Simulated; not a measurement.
# The substitutional impurity Zr_Sn in BaSnF6 (R-3) at charge 0, part 2 of 2

How does the lattice of BaSnF6 (R-3) respond to Zr_Sn at charge 0, and which states lie at the filling edge? The model is a cell of 64 host atoms with 1 Sn taken out and 1 Zr put in.

Plane-wave PAW DFT, PBEsol; relaxation and single points of a defect supercell.

So far: Starting point; Relaxation, PBEsol.

## Step 3: Levels and charges at this geometry

Level of this step: plane-wave PAW DFT, PBEsol; single point of a neutral defect supercell on the structure relaxed with PBEsol.

This run also reports how far each state near the gap is spread.

q0.point/input.yaml

```yaml
crystal:
  checkpoint: "../q0.relax.run"
  host: checkpoint
basis:
  ecutwfc: 420
  xc_grid: 2
hamiltonian:
  xc: pbesol
kpoints:
  mp_grid: { grid: [1, 1, 1] }
scf:
  occupations: { method: fixed }
  max_iter: 60
output:
  forces: true
  eigenvalues: true
  charged_corrections:
    epsilon: [2.44, 2.44, 2.55]
    static_epsilon: [10.54, 10.54, 10.08]
    defect_position: [0.75, 0.75, 0.75]
  eigenstates: { localisation: true }
  populations: true
  band_densities: [{ bands: [v1, v1] }, { bands: [c1, c1] }]
  write_density: true
  write_potential: true
  volumetric_format: npy
  elf: true
checkpoint:
  read: "../q0.relax.run"
  write: "../q0.point.run"
  compress: false
  write_wavefunctions: false
  write_every: 100000
```

Launch:

```
> dft run input.yaml --threads 4 --pin off --max-ram 6594MiB --backend cpu --events-out ev --progress --plain --runs-dir out
```

Numbers of over 12 decimals in the logs are rounded to 6 here.

The log of the run:

```text
[...]
crystal.checkpoint: the structure is that of <dir>, a `relax` run, at its step 5: its result, under pbesol at a charge of 0 e; 64 atoms read, 0 with a starting moment; crystal.structure_sha256 for this input is
[...]
Crystal: 64 atoms, lattice volume = 935.830 Å³
Basis set: ecut = 420 eV, 18341 PW (Γ), exchange–correlation on 144×144×144 points (8 copies of the dense FFT grid, shifted against one another)
Bands: 327, of which v1, the nominal top of the filled ones, is band 263 counted from 1 (262 counted from 0)
Symmetry: 1 space group operations
[...]
k-points: 1
[...]
Stability of the state it starts from, as read at its close in the unpolarized treatment: not read negative (Ritz values of 1 − χ₀K, real part plus size of imaginary part, from 1.1 to 1.5, by its mixing steps under no symmetry)
[...]
SCF iter   1: F=—  HF=-131168.582216 eV  |F-HF|=—  |Δ(HF+E_count)|=         —  Δρ=3.42e-6  dr2=7.28e-8  ethr=4.37e-11  ⟨swp⟩=3.0  Hψ=804  notcnv=0
[...]
SCF iter   2: F=-131168.582216 eV  HF=-131168.582216 eV  |F-HF|=1.86e-8  |Δ(HF+E_count)|=   2.24e-8  Δρ=1.56e-6  dr2=2.06e-8  ethr=1.38e-11  ⟨swp⟩=8.0  Hψ=2014  notcnv=0
SCF 1 converged in 2 iterations: F = -131168.582216 eV  dr2 = 2.06e-8
[...]
SCF converged after 2 iterations
Free energy (F): -131168.582216 eV
[...]
Internal energy: -131168.582216 eV  (E = F + TS)
E sigma→0 (E₀):  -131168.582216 eV
Fermi energy:    3.333339 eV
[...]
--- Forces (eV/Å), atoms counted from 1 ---
  atom   1  Ba    -0.00010651     0.00062842    -0.00022112
  atom   2  Sn    -0.00172512     0.00004181    -0.00035705
  [... 26 atoms left out ...]
  atom  29  F      0.00106402    -0.00050784    -0.00003393
  [... 13 atoms left out ...]
  atom  43  F     -0.00064571    -0.00195198     0.00000356
  [... 8 atoms left out ...]
  atom  52  F      0.00067500    -0.00024497    -0.00142756
  [... 5 atoms left out ...]
  atom  58  Zr     0.00087216    -0.00044098    -0.00170581
  atom  59  F     -0.00106809    -0.00011136    -0.00064926
  atom  60  F      0.00037526     0.00010925     0.00014568
  atom  61  F      0.00023287    -0.00105928     0.00139230
  atom  62  F      0.00011983    -0.00100596     0.00245260
  atom  63  F      0.00118498     0.00115434     0.00248465
  atom  64  F     -0.00070337    -0.00084402     0.00021639
  max |Σ_I F_I| component: 8.15e-6 eV/Å
--- Band table (eV) ---
[...]
--- Löwdin populations: 64 sites ---
  site symbol       q [e]
     0     Ba      8.1791
     1     Sn     12.0516
  [... 26 atoms left out ...]
    28      F      7.5694
  [... 13 atoms left out ...]
    42      F      7.5693
  [... 8 atoms left out ...]
    51      F      7.5694
  [... 5 atoms left out ...]
    57     Zr     10.3470
    58      F      7.5207
    59      F      7.5208
    60      F      7.5207
    61      F      7.5208
    62      F      7.5207
    63      F      7.5210
  spilling = 0.005385 (of n_electrons = 526.000000)
--- Band densities, each state counted as filled ---
  window                                       electrons  max residual (eV)  cut levels
  bands: [v1, v1]                               2.000000             1.6e-9           0
  bands: [c1, c1]                               2.000000             5.2e-5           0
```

It took 2.9 s on 4 threads of AMD EPYC 9R45, shared host; peak memory 1.3 GiB; 9.7 s of CPU time.

From eigenstates.tsv, first k-point; energies on the run's zero. The participation number counts the atoms that a state is spread over, of 64; bands count from 0.

```tsv
spin	band	energy (eV)	occupation	participation	largest share on	share
both	257	3.156	2.00	46.0	F44	0.03
both	258	3.184	2.00	30.5	F38	0.05
both	259	3.245	2.00	27.6	F7	0.06
both	260	3.251	2.00	28.1	F19	0.06
both	261	3.251	2.00	28.3	F40	0.06
both	262	3.333	2.00	47.6	F48	0.02
both	263	8.690	0.00	47.7	Sn26	0.04
both	264	9.681	0.00	9.9	Sn2	0.25
both	265	9.689	0.00	23.4	Sn42	0.11
both	266	9.689	0.00	23.3	Sn26	0.13
both	267	9.733	0.00	22.0	Sn18	0.12
```

Under PBEsol at the zone centre alone, the highest filled state is spread over 48 of 64 atoms, and the lowest empty one, 5.36 eV above it, is spread over 48 of 64 atoms.

Valence electrons by atom (Löwdin), nearest atoms first, with the excess over far atoms of the same element, which can also hold differences between inequivalent host sites (the log counts sites from 0):

```tsv
atom	distance from the centre (Å)	electrons	excess
Zr58	0.00	10.347	-
F62	2.01	7.521	-0.049
F59	2.01	7.521	-0.049
F64	2.01	7.521	-0.049
F61	2.01	7.521	-0.049
F63	2.01	7.521	-0.049
F60	2.01	7.521	-0.049
F29	3.64	7.569	0.000
```

Smooth density of the highest filled band in the ac plane at fractional y = 0.750, through the centre, with atoms of Sn and F and Zr within 0.45 Å of it.

Ten steps, logarithmic in the rise over the least value, from '0' (-0.02 × 1e-2 Å⁻³) to '9' (4.25 × 1e-2 Å⁻³), each cell a mean:
```
0000122211243211001222112331
2111233212676211011221136752
4211122114787631101111147887
4210011112379742000010134698
3110010011256531000011011465
2211010000123222110111101222
3443100011011234420011100012
5784111000001257731101000012
6886521111111369865211110012
3478521232111245785211211011
1355311232100112553112221000
1222112221011111221122210111
1100122211243210001222112432
1101122213676211011232136762
4211111114787631111221147877
4210000013379742100111123798
3110010011256531100100112565
2221010000123322110100001233
3443100011011234431000010112
5785111000001258851110000012
5886521111001369964211111012
3488521222101135785212221111
1365311222100013553112321000
1222112221011112221122210111
```
Columns run along a (9.9 Å), rows up along c (9.9 Å). Atoms in or near the plane, at fractional coordinates: Sn at (0.25, 0.25), F at (0.42, 0.37), F at (0.09, 0.13), Sn at (0.25, 0.75), F at (0.42, 0.87), F at (0.08, 0.63), Sn at (0.75, 0.25), F at (0.92, 0.37), F at (0.59, 0.13), Zr at (0.75, 0.75), F at (0.92, 0.87), F at (0.58, 0.63).

Smooth density of the lowest empty band in the ac plane at fractional y = 0.750, through the centre, with atoms of Sn and F and Zr within 0.45 Å of it.

Ten even steps from '0' (-3.10 × 1e-2 Å⁻³) to '9' (2.46 × 1e-2 Å⁻³), each cell a mean:
```
5555555555555555555555555555
5555555555555665555555555555
5555556665686555555555555555
5555677876696555555555555555
5556787677655555555555555555
5556882058765555555555555555
5556774268765555555555555555
5566678887665555555555555555
5589567766555555555555555555
6666556655555555555555555555
6555555555555555555555555555
5555555555555555555555555555
6555555555555555555555555555
6555555555555655555555555556
5555566665676555555666656865
5556677876696555566778766975
5556787677655555567876776555
5556882058765555568820587655
5555774368765555567742687655
5566678887665555666788876655
5589567766555555895677665555
6656556655555565565566555555
5555555555555565555555555555
5555555555555555555555555555
```
Columns run along a (9.9 Å), rows up along c (9.9 Å). Atoms in or near the plane, at fractional coordinates: Sn at (0.25, 0.25), F at (0.42, 0.37), F at (0.09, 0.13), Sn at (0.25, 0.75), F at (0.42, 0.87), F at (0.08, 0.63), Sn at (0.75, 0.25), F at (0.92, 0.37), F at (0.59, 0.13), Zr at (0.75, 0.75), F at (0.92, 0.87), F at (0.58, 0.63).

Valence density in the ac plane at fractional y = 0.750, through the centre, with atoms of Sn and F and Zr within 0.45 Å of it. It is the smooth field of the valence electrons, not physical close to the nuclei.

Values in units of 1e0 e/Å³, 13 rows by 16 columns, each cell a mean:
```
0.1 0.0 0.0 0.1 0.1 0.1 0.7 0.6 0.1 0.0 0.0 0.1 0.1 0.1 0.7 0.7
0.2 0.0 0.1 0.2 0.3 0.6 4.3 3.1 0.2 0.0 0.1 0.2 0.3 0.6 4.2 3.1
0.1 0.0 0.3 3.2 5.4 1.1 0.9 0.5 0.1 0.0 0.3 2.2 3.0 1.2 0.8 0.5
0.1 0.4 0.7 5.4 7.3 1.0 0.1 0.0 0.1 0.4 0.7 3.1 3.4 1.0 0.1 0.0
1.3 4.7 1.3 0.5 0.5 0.2 0.0 0.1 1.3 4.5 1.2 0.6 0.6 0.2 0.0 0.1
0.7 1.9 0.4 0.1 0.1 0.1 0.0 0.1 0.8 2.0 0.4 0.1 0.1 0.1 0.0 0.1
0.1 0.1 0.0 0.0 0.0 0.0 0.1 0.1 0.1 0.1 0.0 0.0 0.0 0.0 0.1 0.1
0.2 0.0 0.1 0.1 0.1 0.3 2.5 2.0 0.2 0.0 0.1 0.1 0.1 0.3 2.7 2.2
0.1 0.0 0.1 0.8 1.4 0.8 2.9 1.8 0.1 0.0 0.1 0.8 1.4 0.8 3.0 1.9
0.0 0.1 0.5 6.1 9.4 1.4 0.2 0.1 0.0 0.1 0.5 6.1 9.4 1.4 0.2 0.1
0.5 2.0 0.9 2.2 2.5 0.4 0.1 0.0 0.5 2.0 1.0 2.2 2.5 0.4 0.1 0.0
1.4 4.4 1.0 0.2 0.2 0.1 0.0 0.1 1.4 4.8 1.1 0.2 0.2 0.1 0.0 0.1
0.2 0.3 0.1 0.0 0.1 0.0 0.0 0.1 0.2 0.3 0.1 0.0 0.1 0.0 0.0 0.1
```
Columns run along a (9.9 Å), rows up along c (9.9 Å). Atoms in or near the plane, at fractional coordinates: Sn at (0.25, 0.25), F at (0.42, 0.37), F at (0.09, 0.13), Sn at (0.25, 0.75), F at (0.42, 0.87), F at (0.08, 0.63), Sn at (0.75, 0.25), F at (0.92, 0.37), F at (0.59, 0.13), Zr at (0.75, 0.75), F at (0.92, 0.87), F at (0.58, 0.63).

From the caveats of place-levels on the PBEsol run of this state at the zone centre alone, each cut to its opening words:

- charge 0: its only k-point is the zone centre, where a defect's energies can be off by tenths of an eV or more

## Step 4: Outcome

```
charge                                                                 : 0
total moment                                                           : none, the run has no spin polarisation
energy gained in the first finished relaxation of this state as set up : 1.00 eV, from the randomly displaced start
largest displacement from the ideal sites                              : 0.03 Å
neighbours of Zr58                                                     : F 2.01, F 2.01, F 2.01, F 2.01, F 2.01, F 2.01 Å
move of Zr58 off its site                                              : 0.00 Å
highest filled state at the first k-point                              : spread over 48 of 64 atoms
lowest empty state at the first k-point                                : 5.36 eV above it, spread over 48 of 64 atoms
```

What this shows: At charge 0 the cell relaxes by 1.00 eV from its start (a figure that depends in part on that start) in its first finished relaxation; after the last one (PBEsol) atoms stand up to 0.03 Å from the ideal sites; at the first k-point the highest filled state is spread over 48 of 64 atoms and the lowest empty one lies 5.36 eV above it. place-levels (PBEsol) holds charge 0 at 0 μB, and puts (+1/0) at -0.02 eV (with band filling) and (0/−1) at 5.35 eV above the valence top, with a gap of 5.25 eV. The energy fell by 1.000 eV from the randomly displaced start; against the sites as typed, F64 ends farthest off, by 0.03 Å, once the mean shift is taken out. What this leaves open: sampling at the zone centre alone can move energies of charged and open-shell states by tenths of an eV or more in cells of this size; PBEsol makes the gap too small and tends to spread out bound carriers; spin–orbit coupling, which can matter with heavy atoms, is left out.

[Logs are printed without paths, hosts, clocks, repeated set-up lines and the standing remarks that a program may print on its own settings, such as how far it seeks lower states.]

[Hosts, paths, dates, database ids (printed as entryN), source tags and the programs' standing remarks are cut or masked in the printed files.]

[A defect's name tells the site on which it was built; relaxed atoms can leave that site.]

[For some hosts the program warned that the k-mesh of the response run may be too coarse for force constants and the static dielectric constant; such warnings are not shown here.]
